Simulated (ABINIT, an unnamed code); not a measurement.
# WO3 (Pm-3m): G0W0 with ABINIT, start to end

How does a plane-wave GW calculation on WO3 (Pm-3m) run from the first input to the gap?

Method: LDA and many-body steps on it, plane waves, in ABINIT 10.8.3.

## 1. Starting point

Symmetry: Pm-3m, No. 221, cubic system. Conventional cell: a = 3.806 Å, b = 3.806 Å, c = 3.806 Å, α = 90.00°, β = 90.00°, γ = 90.00°. Nearest to W lie 6 O at 1.90 Å. Nearest to O lie 2 W at 1.90 Å. Farther neighbours and most contacts between anions are not listed.

The cell and positions are those that the Materials Project relaxed with its own functionals (PBE, PBE+U or r2SCAN), kept fixed. Spin-orbit coupling is left out unless a step names it.

## 2. Ground state

This step: ABINIT 10.8.3; DFT, LDA, plane waves, norm-conserving pseudopotentials.

The ground-state density comes first.

run.abi

```
acell 3*1.0 Angstrom
rprim 
  3.806204750000 0.000000000000 0.000000000000
  0.000000000000 3.806204750000 0.000000000000
  0.000000000000 0.000000000000 3.806204750000
ntypat 2
znucl 74 8
natom 4
typat 1 2 2 2
xred 
  0.000000000000 0.000000000000 0.000000000000
  0.000000000000 0.000000000000 0.500000000000
  0.000000000000 0.500000000000 0.000000000000
  0.500000000000 0.000000000000 0.000000000000
pp_dirpath "pseudos"
pseudos "W.upf, O.upf"
ecut 36
ngkpt 6 6 6
nshiftk 1
shiftk 0 0 0
kptopt 1
chksymbreak 0
nband 22
occopt 1
tolvrs 1e-10
nstep 60
prtwf 0
optforces 0
optstress 0
indata_prefix "in"
outdata_prefix "out"
tmpdata_prefix "tmp"
```

Command:

```console
> OMP_NUM_THREADS=1 mpirun -n 4 abinit run.abi > log
```

Numbers of over 12 decimals in the logs are rounded to 6 here.

The program printed:

```text
.Version 10.8.3 of ABINIT. v10.8.2 released Aug 2026.

 Symmetries : space group Pm -3 m (#221); Bravais cP (primitive cubic)
================================================================================
 Values of the parameters that define the memory need of the present run
     intxc =       0    ionmov =       0      iscf =       7    lmnmax =       8
     lnmax =       8     mgfft =      40  mpssoang =       4    mqgrid =    3001
     natom =       4  nloc_mem =       1    nspden =       1   nspinor =       1
    nsppol =       1      nsym =      48    n1xccc =    2501    ntypat =       2
    occopt =       1   xclevel =       1
-    mband =          22        mffmem =           1         mkmem =           5
       mpw =        3872          nfft =       64000          nkpt =          20
================================================================================
  Rough estimation (10% accuracy) of disk space for files :
================================================================================

--------------------------------------------------------------------------------
------------- Echo of variables that govern the present computation ------------
--------------------------------------------------------------------------------
 -outvars: echo values of preprocessed input variables --------
            acell      1.8897261259E+00  1.8897261259E+00  1.8897261259E+00 Bohr

      chksymbreak           0
             ecut      3.60000000E+01 Hartree
-          fftalg         312

              ixc       -1012
              kpt      0.00000000E+00  0.00000000E+00  0.00000000E+00
                       1.66666667E-01  0.00000000E+00  0.00000000E+00
                       3.33333333E-01  0.00000000E+00  0.00000000E+00
                       5.00000000E-01  0.00000000E+00  0.00000000E+00
                       1.66666667E-01  1.66666667E-01  0.00000000E+00
                       3.33333333E-01  1.66666667E-01  0.00000000E+00
                       5.00000000E-01  1.66666667E-01  0.00000000E+00
                       3.33333333E-01  3.33333333E-01  0.00000000E+00
                       5.00000000E-01  3.33333333E-01  0.00000000E+00
   [... 9 further rows ...]
                       5.00000000E-01  5.00000000E-01  3.33333333E-01
                       5.00000000E-01  5.00000000E-01  5.00000000E-01
         kptrlatt        6    0    0      0    6    0      0    0    6
          kptrlen      4.31561073E+01
P           mkmem           5
            natom           4
            nband          22
            ngfft          40      40      40
             nkpt          20
            nstep          60
             nsym          48
           ntypat           2
              occ      2.000000  2.000000  2.000000  2.000000  2.000000  2.000000
                       2.000000  2.000000  2.000000  2.000000  2.000000  2.000000
                       2.000000  2.000000  2.000000  2.000000  0.000000  0.000000
                       0.000000  0.000000  0.000000  0.000000
        optforces           0
        optstress           0
            prtwf           0
            rprim      3.8062047500E+00  0.0000000000E+00  0.0000000000E+00
[...]
spgroup         221

           tolvrs      1.00000000E-10

             xred      0.0000000000E+00  0.0000000000E+00  0.0000000000E+00
[...]
znucl       74.00000    8.00000

================================================================================

 chkinp: Checking input parameters for consistency.

================================================================================
== DATASET  1 ==================================================================
-   mpi_nproc: 4, omp_nthreads: 1 (-1 if OMP is not activated)

--- !DatasetInfo
iteration_state: {dtset: 1, }
dimensions: {natom: 4, nkpt: 20, mband: 22, nsppol: 1, nspinor: 1, nspden: 1, mpw: 3872, }
cutoff_energies: {ecut:  36.0, pawecutdg:  -1.0, }
electrons: {nelect:   3.20000000E+01, charge:   0.00000000E+00, occopt:   1.00000000E+00, tsmear:   1.00000000E-02, }

 Real(R)+Recip(G) space primitive vectors, cartesian coordinates (Bohr,Bohr^-1):
 R(1)=  7.1926846  0.0000000  0.0000000  G(1)=  0.1390301  0.0000000  0.0000000
 R(2)=  0.0000000  7.1926846  0.0000000  G(2)=  0.0000000  0.1390301  0.0000000
 R(3)=  0.0000000  0.0000000  7.1926846  G(3)=  0.0000000  0.0000000  0.1390301
 Unit cell volume ucvol=  3.7211146E+02 bohr^3
 Angles (23,13,12)=  9.00000000E+01  9.00000000E+01  9.00000000E+01 degrees

 getcut: wavevector=  0.0000  0.0000  0.0000  ngfft=  40  40  40
         ecut(hartree)=     36.000   => boxcut(ratio)=   2.05898

--- Pseudopotential description ------------------------------------------------
- W Generated using ONCVPSP code by D. R. Hamann
- 74.00000  14.00000  180309                  znucl, zion, pspdat
12 -1012 3 -1 1380                            pspcod,pspxc,lmax,lloc,mmax
     nproj     2     2     2     2
  pspatm : epsatm=   11.27607432
         --- l  ekb(1:nproj) -->
[...]
pspatm: atomic psp has been read  and splines computed

- O Generated using ONCVPSP code by D. R. Hamann
-  8.00000   6.00000  201201                  znucl, zion, pspdat
12 -1012 2 -1 926                             pspcod,pspxc,lmax,lloc,mmax
     nproj     2     2     1     0
  pspatm : epsatm=    6.27558587
         --- l  ekb(1:nproj) -->
[...]
2   -1.033686
 pspatm: atomic psp has been read  and splines computed

   9.63290622E+02                                ecore*ucvol(ha*bohr**3)
--------------------------------------------------------------------------------

_setup2: Arith. and geom. avg. npw (full set) are    3838.671    3838.653

================================================================================

--- !BeginCycle
iteration_state: {dtset: 1, }
solver: {iscf: 7, nstep: 60, nline: 4, wfoptalg: 0, }
tolerances: {tolvrs: 1.00E-10, }

     iter   Etot(hartree)      deltaE(h)  residm     vres2
 ETOT  1  -124.93490588266    -1.249E+02 2.527E-01 1.438E+03
 ETOT  2  -123.23268081112     1.702E+00 9.850E-02 6.204E+03
 ETOT  3  -125.50482118032    -2.272E+00 2.964E-02 8.231E+01
 ETOT  4  -125.51650341114    -1.168E-02 1.932E-02 3.979E+01
 ETOT  5  -125.52348219160    -6.979E-03 1.538E-02 7.705E+00
 ETOT  6  -125.52591323295    -2.431E-03 1.351E-02 6.079E-02
 ETOT  7  -125.52593251018    -1.928E-05 6.008E-03 4.718E-03
 ETOT  8  -125.52593326201    -7.518E-07 3.724E-03 3.439E-04
 ETOT  9  -125.52593329774    -3.573E-08 1.684E-03 5.285E-05
 ETOT 10  -125.52593331592    -1.818E-08 7.813E-04 4.089E-07
 ETOT 11  -125.52593331600    -7.877E-11 3.293E-04 3.473E-09
 ETOT 12  -125.52593331600    -7.105E-14 1.606E-04 4.256E-11

 At SCF step   12       vres2   =  4.26E-11 < tolvrs=  1.00E-10 =>converged.

--- !ResultsGS
iteration_state: {dtset: 1, }
comment   : Summary of ground state results
lattice_vectors:
- [  7.1926846,   0.0000000,   0.0000000, ]
- [  0.0000000,   7.1926846,   0.0000000, ]
- [  0.0000000,   0.0000000,   7.1926846, ]
lattice_lengths: [   7.19268,    7.19268,    7.19268, ]
lattice_angles: [ 90.000,  90.000,  90.000, ] # degrees, (23, 13, 12)
lattice_volume:   3.7211146E+02
convergence: {deltae: -7.105E-14, res2:  4.256E-11, residm:  1.606E-04, diffor:  0.000E+00, }
etotal    :  -1.25525933E+02
entropy   :   0.00000000E+00
fermie    :   1.27486584E-01
cartesian_stress_tensor: null
pressure_GPa: null
xred      :
- [  0.0000E+00,   0.0000E+00,   0.0000E+00,  W]
- [  0.0000E+00,   0.0000E+00,   5.0000E-01,  O]
- [  0.0000E+00,   5.0000E-01,   0.0000E+00,  O]
- [  5.0000E-01,   0.0000E+00,   0.0000E+00,  O]
cartesian_forces: null
force_length_stats: {min: null, max: null, mean: null, }

 Integrated electronic density in atomic spheres:
 ------------------------------------------------
 Atom  Sphere_radius  Integrated_density
[...]
4        2.00000          6.32275012
================================================================================

 ----iterations are completed or convergence reached----

 Mean square residual over all n,k,spin=   82.463E-08; max=  16.062E-05
 reduced coordinates (array xred) for    4 atoms
       0.000000000000      0.000000000000      0.000000000000
       0.000000000000      0.000000000000      0.500000000000
       0.000000000000      0.500000000000      0.000000000000
       0.500000000000      0.000000000000      0.000000000000
 rms dE/dt=  0.0000E+00; max dE/dt=  0.0000E+00; dE/dt below (all hartree)
    1       0.000000000000      0.000000000000      0.000000000000
    2       0.000000000000      0.000000000000      0.000000000000
    3       0.000000000000      0.000000000000      0.000000000000
    4       0.000000000000      0.000000000000      0.000000000000

 cartesian coordinates (angstrom) at end:
    1      0.000000     0.000000     0.000000
    2      0.000000     0.000000     1.903102
    3      0.000000     1.903102     0.000000
    4      1.903102     0.000000     0.000000
 length scales=  1.889726125908  1.889726125908  1.889726125908 bohr
              =  1.000000000000  1.000000000000  1.000000000000 angstroms
 prteigrs : about to open file out_EIG
 Fermi (or HOMO) energy (hartree) =   0.12749   Average Vxc (hartree)=  -0.38549
 Eigenvalues (hartree) for nkpt=  20  k points:
 kpt#   1, nband= 22, wtk=  0.00463, kpt=  0.0000  0.0000  0.0000 (reduced coord)
  -2.62099   -1.30486   -1.30486   -1.30486   -0.53834   -0.50744   -0.50744    0.01231
   0.01231    0.01231    0.08420    0.08420    0.08420    0.08837    0.08837    0.08837
   0.14724    0.14724    0.14724    0.33490    0.33490    0.36615
 prteigrs : prtvol=0 or 1, do not print more k-points.

--- !EnergyTerms
iteration_state     : {dtset: 1, }
comment             : Components of total free energy in Hartree
kinetic             :  5.31384104913144E+01
hartree             :  3.66852544276442E+01
xc                  : -2.86712977226158E+01
Ewald energy        : -7.20671786801672E+01
psp_core            :  2.58871529363210E+00
local_psp           : -1.21940556100706E+02
non_local_psp       :  4.74071897489853E+00
total_energy        : -1.25525933316000E+02
total_energy_eV     : -3.41573465534893E+03
band_energy         : -1.58764782768342E+01

== END DATASET(S) ==============================================================
================================================================================

 -outvars: echo values of variables after computation  --------
           etotal     -1.2552593332E+02
            nband          22
             nkpt          20
          spgroup         221
 [... the other variables as echoed above ...]

 Calculation completed.
```

The job ended after 31 s (4 MPI ranks of Arm Neoverse N1, shared host; peak memory 0.33 GiB; 2.1 min of CPU time).

This step gave:

| Property | Result |
| --- | --- |
| total energy | -3415.7347 eV |
| gap | 0.5374 eV |
| k of the valence top | 0.5, 0.5, 0.5 |
| k of the conduction bottom | 0, 0, 0 |
| least direct gap | 1.602 eV |

The gap is indirect, with the least direct gap 1.06 eV higher.

(Continued in part 2 of 3.)

[Paths, hosts, dates, memory and timing lines, banners, echoed tables and standing remarks are left out of the program output.]

[Logs are printed without paths, hosts, clocks, repeated set-up lines and the standing remarks that a program may print on its own settings, such as how far it seeks lower states.]

[Runs of the session that timed out or met a known fault of the program may be left out.]

[Hosts, paths, dates, database ids (printed as entryN), source tags and the programs' standing remarks are cut or masked in the printed files.]

[G0W0 gaps are taken among the corrected bands and points alone; a level outside them can change the order at an edge.]

[Where the unnamed code stands beside ABINIT at settings called matched, ABINIT's density can come from a denser mesh and the files from another edition; pairs whose starting gaps differed by over 0.03 eV were left out, so agreement reads better than it is.]
